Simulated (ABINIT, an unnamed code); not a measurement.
# Do two plane-wave codes agree on PNO (Cc)?, part 2 of 3

Wanted: a cross-check of GW on PNO (Cc) between programs and kinds of potentials.

ABINIT 10.8.3 and the unnamed code; LDA and many-body steps on it, plane waves. Known limits of the many-body steps: not at the basis limit; coarse k mesh.

So far. Step 3 (Screening, 2×2×4 mesh, 65 bands, screening to 114.3 eV): Local fields lower ε∞ by 8 %. On a Γ-centred mesh this coarse the value itself is usually too large, while a short band sum pulls it down. Step 4 (ABINIT, norm-conserving, Godby-Needs plasmon pole): The gap on the mesh goes from 5.02 eV to 7.20 eV, a correction of +2.17 eV.

## Step 6: ABINIT, norm-conserving, contour deformation

This step: G0W0 on LDA, plane waves, norm-conserving pseudopotentials.

Input file run.abi:

```
acell 3*1.0 Angstrom
rprim 
  3.278002254000 -3.286113380400 0.000000000000
  3.278002254000 3.286113380400 0.000000000000
  -3.028551860300 0.000000000000 3.488865954800
ntypat 3
znucl 15 7 8
natom 6
typat 1 1 2 2 3 3
xred 
  0.730409600000 0.010313920000 0.000167090000
  0.010313920000 0.730409600000 0.500167090000
  0.742864730000 0.382544620000 0.249632690000
  0.382544620000 0.742864730000 0.749632690000
  0.883089610000 0.000777520000 0.750200220000
  0.000777520000 0.883089610000 0.250200220000
pp_dirpath "pseudos"
pseudos "P.upf, N.upf, O.upf"
ecut 36
ngkpt 2 2 4
nshiftk 1
shiftk 0 0 0
kptopt 1
chksymbreak 0
istwfk *1
occopt 1
irdwfk 1
optdriver 4
nband 65
gwcalctyp 2
ecutsigx 36
symsigma 1
nkptgw 2
kptgw 
  0.5000000000 0.5000000000 0.0000000000
  0.0000000000 0.0000000000 0.0000000000
bdgw 
  15 18
  15 18
ecuteps 4.2
irdscr 1
indata_prefix "in"
outdata_prefix "out"
tmpdata_prefix "tmp"
```

Launch:

```console
OMP_NUM_THREADS=1 mpirun -n 4 abinit run.abi > log
```

The program printed:

```text
.Version 10.8.3 of ABINIT. v10.8.2 released Aug 2026.

 Symmetries : space group Cc (#  9); Bravais mC (1-face-center monocl.)
[... echo of the input left out ...]
== DATASET  1 ==================================================================
-   mpi_nproc: 4, omp_nthreads: 1 (-1 if OMP is not activated)

--- !DatasetInfo
iteration_state: {dtset: 1, }
dimensions: {natom: 6, nkpt: 9, mband: 65, nsppol: 1, nspinor: 1, nspden: 1, mpw: 5252, }
cutoff_energies: {ecut:  36.0, pawecutdg:  -1.0, }
electrons: {nelect:   3.20000000E+01, charge:   0.00000000E+00, occopt:   1.00000000E+00, tsmear:   1.00000000E-02, }

 SIGMA: Calculation of the GW corrections

 Based on a program developped by R.W. Godby, V. Olevano, G. Onida, and L. Reining.
 Incorporated in ABINIT by V. Olevano, G.-M. Rignanese, and M. Torrent.
.Using double precision arithmetic ; gwpc =  8

[... cell and pseudopotentials left out ...]
--------------------------------------------------------------------------------

 ==== K-mesh for the wavefunctions ====
 Number of points in the irreducible wedge :     9
[... list of points left out ...]
 Together with  2 symmetry operations and time-reversal symmetry
 yields    16 points in the full Brillouin Zone.

 ==== Q-mesh for screening function ====
 Number of points in the irreducible wedge :     9
[... list of points left out ...]
 Together with  2 symmetry operations and time-reversal symmetry
 yields    16 points in the full Brillouin Zone.

 vcoul_init : cutoff-mode = AUXILIARY_FUNCTION
 q-points for optical limit:   1
     1)      0.000010    0.000020    0.000030
 setmesh: FFT mesh size selected  =    45x   45x   36
          total number of points  =        72900

 Number of electrons calculated from density =   32.0000; Expected =   32.0000
[...]
number of omega for Sigma on real axis              0
 max omega for Sigma on real axis  [eV]           0.00
 zcut for avoiding poles [eV]                     0.10

 EPSILON^-1 parameters (SCR file):
 dimension of the eps^-1 matrix on file            199
 dimension of the eps^-1 matrix used               199
 number of plane-waves for wavefunctions          5209
 number of bands                                    65
 number of q-points in IBZ                           9
 number of frequencies                              24
 number of real frequencies                         16
 number of imag frequencies                          8

 matrix elements of self-energy operator (all in [eV])

 Perturbative Calculation

--- !SelfEnergy_ee
iteration_state: {dtset: 1, }
kpoint     : [   0.500,    0.500,    0.000, ]
spin       : 1
KS_gap     :    5.743
QP_gap     :    8.101
Delta_QP_KS:    2.357
data: !SigmaeeData |
     Band     E0 <VxcDFT>   SigX SigC(E0)      Z dSigC/dE  Sig(E)    E-E0       E
       15   1.395 -16.439 -20.301   3.396   0.800  -0.251 -16.811  -0.373   1.022
       15   0.000   0.000   0.000   0.000   0.000   0.000   0.000   0.000   0.000
       16   2.000 -17.206 -21.165   3.558   0.798  -0.253 -17.526  -0.320   1.680
[...]
--- !SelfEnergy_ee
iteration_state: {dtset: 1, }
kpoint     : [   0.000,    0.000,    0.000, ]
spin       : 1
KS_gap     :    5.560
QP_gap     :    7.847
Delta_QP_KS:    2.286
data: !SigmaeeData |
     Band     E0 <VxcDFT>   SigX SigC(E0)      Z dSigC/dE  Sig(E)    E-E0       E
[...]
18   7.447 -12.883  -7.584  -3.303   0.839  -0.192 -11.208   1.676   9.123
       18   0.000   0.000   0.000  -0.000   0.000   0.000  -0.000  -0.000  -0.000

== END DATASET(S) ==============================================================
================================================================================

 -outvars: echo values of variables after computation  --------
           etotal      0.0000000000E+00
            nband          65
             nkpt           9
          spgroup           9
 [... the other variables as echoed above ...]

 Calculation completed.
```

This step gave:

| Quantity | Value |
| --- | --- |
| G0W0 gap on the points computed | 7.197 eV |
| starting gap on the mesh | 5.021 eV |
| k of the valence top | 0.5, 0.5, 0 |
| k of the conduction bottom | 0, 0, 0 |
| Z at the valence top | 0.798 |
| Z at the conduction bottom | 0.838 |
| least direct G0W0 gap on the computed points | 7.846 eV |

Against G0W0 in ABINIT (2×2×4 mesh, 65 bands, screening to 114.3 eV, Godby-Needs plasmon pole), the gap moves by +0.002 eV.

## Step 7: unnamed code, norm-conserving, Godby-Needs plasmon pole

This step: unnamed code; G0W0 on LDA, plane waves, norm-conserving pseudopotentials.

G0W0 replaces the xc potential by the self-energy, built once from these orbitals. Only a window of levels is corrected, while the sums run over the empty bands that the input names.

Input file input.yaml:

```yaml
crystal:
  lattice:
    - [3.278002254, -3.2861133804, 0.0]
    - [3.278002254, 3.2861133804, 0.0]
    - [-3.0285518603, 0.0, 3.4888659548]
  atoms:
    - { symbol: P, position: [0.7304096, 0.01031392, 0.00016709] }
    - { symbol: P, position: [0.01031392, 0.7304096, 0.50016709] }
    - { symbol: "N", position: [0.74286473, 0.38254462, 0.24963269] }
    - { symbol: "N", position: [0.38254462, 0.74286473, 0.74963269] }
    - { symbol: O, position: [0.88308961, 0.00077752, 0.75020022] }
    - { symbol: O, position: [0.00077752, 0.88308961, 0.25020022] }
kpoints:
  mp_grid: { grid: [2, 2, 4] }
hamiltonian:
  xc: lda
  pseudopotentials: { kind: nc, accuracy: standard }
scf:
  occupations: { method: fixed }
gw:
  n_empty_bands: 49
  ecut_chi: 114.29
  qp_bands: [v2, c2]
  qp_kpoints: [[0.5, 0.5, 0.0], [0.0, 0.0, 0.0]]
  screening: { model: godby_needs }
  pair_densities: pseudo
  plasmon_pole_fit_frequency: 24.2287
basis:
  ecutwfc: 979.61
```

Launch:

```console
dft run input.yaml --threads 4 --pin off --max-ram 7372MiB --backend cpu --events-out ev --progress --plain --runs-dir out
```

The program printed:

```text
Warning: basis.ecutwfc = 979.61 eV is below the records' recommended 1142.878222 eV, and the density's cutoff is lower with it unless basis.ecutrho_ratio is high enough to keep the records' density cutoff: compare with a run at a higher cutoff
Engine: dft, aarch64-unknown-linux-gnu
Pseudopotentials: kind: nc
Pseudopotential: P, nc, valence charge 5, recommended cutoff 653.07327 eV (normal), P.nc.paw (PseudoDojo's, or run here from an input of PseudoDojo's; its table is named by hamiltonian.pseudopotentials.accuracy)
Pseudopotential: N, nc, valence charge 5, recommended cutoff 1142.878222 eV (normal), N.nc.paw (PseudoDojo's, or run here from an input of PseudoDojo's; its table is named by hamiltonian.pseudopotentials.accuracy)
Pseudopotential: O, nc, valence charge 6, recommended cutoff 1142.878222 eV (normal), O.nc.paw (PseudoDojo's, or run here from an input of PseudoDojo's; its table is named by hamiltonian.pseudopotentials.accuracy)
Functional definition: SPW92
  exchange = slater_x
  correlation = pw_c
Crystal: 6 atoms, lattice volume = 75.163 Å³
Basis set: ecut = 979.61 eV, 5209 PW (Γ)
Bands: 22, of which v1, the nominal top of the filled ones, is band 16 counted from 1 (15 counted from 0)
Symmetry: 2 space group operations
Space group: Cc (ITA 9), of the structure as read, at distance tolerance 4.2e-5 Å
k-points: 9 of 16 (time reversal used)
Non-local potential: P, projectors of the file, l = 0: 2, l = 1: 2, l = 2: 2
Non-local potential: N, projectors of the file, l = 0: 2, l = 1: 2
Non-local potential: O, projectors of the file, l = 0: 2, l = 1: 2, l = 2: 1
Initial density: superposition of atomic densities (chi_scale 0.1, normalization cell, long waves kept (reshape's long-wave potential 0.04 eV rms))
Initial wavefunctions: pseudopotential atomic-orbital guess
Functional: x = slater, c = lda
SCF iter   1: F=—  HF=-1850.127075 eV  |F-HF|=—  |Δ(HF+E_count)|=         —  Δρ=1.59e-1  dr2=1.87e1  ethr=3.10e-3  ⟨swp⟩=5.3  Hψ=1063  notcnv=0  defer=28
preconditioner: auto → none  [insulator: Δε(μ)=7.368 eV  Ē_g=17.041 eV  n_scr=14 (ndim 8)  ℏωp=24.2 eV  f_vac=0.074  ε∞_Penn≈3.0]
SCF iter   2: F=—  HF=-1844.963191 eV  |F-HF|=—  |Δ(HF+E_count)|=    5.16e0  Δρ=7.96e-2  dr2=3.22e0  ethr=3.10e-3  ⟨swp⟩=5.0  Hψ=673  notcnv=0  defer=34
SCF iter   3: F=—  HF=-1844.124970 eV  |F-HF|=—  |Δ(HF+E_count)|=   8.38e-1  Δρ=2.60e-2  dr2=2.36e-1  ethr=3.10e-3  ⟨swp⟩=3.0  Hψ=439  notcnv=0  defer=35
SCF iter   4: F=—  HF=-1844.069753 eV  |F-HF|=—  |Δ(HF+E_count)|=   5.52e-2  Δρ=1.15e-2  dr2=5.61e-2  ethr=7.37e-4  ⟨swp⟩=4.0  Hψ=449  notcnv=0  defer=36
SCF iter   5: F=—  HF=-1844.055311 eV  |F-HF|=—  |Δ(HF+E_count)|=   1.44e-2  Δρ=1.29e-3  dr2=7.67e-4  ethr=1.75e-4  ⟨swp⟩=2.1  Hψ=315  notcnv=0  defer=36
SCF iter   6: F=—  HF=-1844.055058 eV  |F-HF|=—  |Δ(HF+E_count)|=   2.53e-4  Δρ=3.71e-4  dr2=4.02e-5  ethr=2.40e-6  ⟨swp⟩=2.9  Hψ=355  notcnv=0  defer=36
SCF iter   7: F=—  HF=-1844.055060 eV  |F-HF|=—  |Δ(HF+E_count)|=   1.28e-6  Δρ=8.44e-5  dr2=1.74e-6  ethr=1.26e-7  ⟨swp⟩=2.3  Hψ=312  notcnv=0  defer=36
SCF iter   8: F=-1844.055060 eV  HF=-1844.055060 eV  |F-HF|=4.64e-9  |Δ(HF+E_count)|=   8.72e-8  Δρ=1.55e-5  dr2=4.29e-8  ethr=3.13e-10  ⟨swp⟩=12.6  Hψ=1311  notcnv=0
SCF 1 converged in 8 iterations: F = -1844.055060 eV  dr2 = 4.29e-8
NSCF: frozen V_eff on 9 k-points
G₀W₀ screening: q 1/9
[... further progress lines ...]
NSCF: frozen V_eff on 1 k-points
NSCF: frozen V_eff on 1 k-points
[...]
SCF converged after 8 iterations
Free energy (F): -1844.055060 eV
Harris-Foulkes:  -1844.055060 eV  (|F-HF|=4.64e-9)
Internal energy: -1844.055060 eV  (E = F + TS)
E sigma→0 (E₀):  -1844.055060 eV
Fermi energy:    3.993726 eV
--- Per-component energies (eV) ---
  E_band       = -138.446800
  E_kinetic    = 1174.979404
  E_local      = -1865.921809  (includes V_loc(G=0)·N_el)
  E_nonlocal   = -169.462052
  E_hartree    = 647.637902
  E_xc         = -511.643637
  E_vxc        = -573.314208  (∫ρ·V_xc dr)
  E_ewald      = -1119.644868
  E_smearing   = -0.000000  (= −TS)
  E_closure    = -0.000000  (closes the sum)
  Σ components = -1844.055060   (vs F -1844.055060, Δ=0.00e0)
--- Band table (eV; the first three rows and the last of 9) ---
  k-point 0: bands = [... 12 lower, 2.0286, 2.1495, 3.4012, 3.4552, 9.0193, 9.4440, 11.4813, 12.2536, ... 2 higher]
  k-point 1: bands = [... 12 lower, 1.8640, 2.0978, 3.1808, 3.2894, 9.8489, 10.6339, 11.2617, 12.1239, ... 2 higher]
  k-point 2: bands = [... 12 lower, 1.9130, 1.9130, 3.1068, 3.1068, 11.0067, 11.0067, 12.2026, 12.2026, ... 2 higher]
  k-point 8: bands = [... 12 lower, 2.6060, 2.6060, 3.0488, 3.0488, 10.4187, 10.4187, 11.6780, 11.6780, ... 2 higher]
--- G₀W₀: ω_p = 24.2287 eV, 16 q-points, 49 empty bands' worth ---
  eigenvalues of the whole cell's RPA ε∞ on this k-mesh (on a slab, of 1 + 4πα/V) = 2.7361, 2.9666, 3.3411; static W/v taken at q = 0 is 0.334136
  GN-PPA: 121398/687931 pairs with Re ω̃² < 0 across q-mesh
  bands read: the sum over 65 bands ends inside a degenerate multiplet in 2 slots, whose members it reads at an even weight; the widest, k=2: bands 65 to 66 (counted from 1) at 1/2 each
    ik  band        ε_KS         Σx   Σc(E_QP)       V_xc       Z   E_QP_lin       E_QP  E_QP is
     0    15      3.4012   -21.5787     3.9285   -16.9030  0.8056     2.6508     2.6541  root
     0    16      3.4552   -21.3690     3.9619   -16.6321  0.8047     2.6766     2.6802  root
     0    17      9.0193    -6.9825    -3.6438   -12.3295  0.8412    10.7364    10.7225  root
     0    18      9.4440    -7.5817    -3.7584   -12.8808  0.8415    10.9967    10.9847  root
     6    15      3.3886   -20.8909     3.7332   -16.4408  0.8061     2.6687     2.6718  root
     6    16      3.9937   -21.7548     3.8882   -17.2079  0.8034     3.3325     3.3351  root
     6    17      9.7410    -7.8531    -3.9500   -13.6891  0.8338    11.6454    11.6270  root
     6    18     11.0007    -7.3229    -4.0859   -13.2712  0.8324    12.8823    12.8631  root
```

Elapsed: 12 s, on 4 threads; peak memory 0.56 GiB; 44 s of CPU time.

In the SCF lines HF is the Harris–Foulkes energy and dr2 the Hartree energy of the density residual, in eV; the loop may stop once dr2 is under the threshold and the program's other checks hold. Hψ counts applications of the Hamiltonian.

Numbers from this step:

* G0W0 gap on the points computed: 7.387 eV
* starting gap on the mesh: 5.026 eV
* Z at the valence top: 0.8034
* Z at the conduction bottom: 0.8412
* k of the valence top: -0.5, -0.5, 0
* k of the conduction bottom: 0, 0, 0
* gap by the linearised equation: 7.404 eV

Against G0W0 in ABINIT (2×2×4 mesh, 65 bands, screening to 114.3 eV, Godby-Needs plasmon pole), the gap moves by +0.192 eV.

(Continued in part 3 of 3.)

[Paths, hosts, dates, memory and timing lines, banners, echoed tables and standing remarks are left out of the program output.]

[Logs are printed without paths, hosts, clocks, repeated set-up lines and the standing remarks that a program may print on its own settings, such as how far it seeks lower states.]

[Runs of the session that timed out or met a known fault of the program may be left out.]

[Hosts, paths, dates, database ids (printed as entryN), source tags and the programs' standing remarks are cut or masked in the printed files.]

[G0W0 gaps are taken among the corrected bands and points alone; a level outside them can change the order at an edge.]

[Where the unnamed code stands beside ABINIT at settings called matched, ABINIT's density can come from a denser mesh and the files from another edition; pairs whose starting gaps differed by over 0.03 eV were left out, so agreement reads better than it is.]
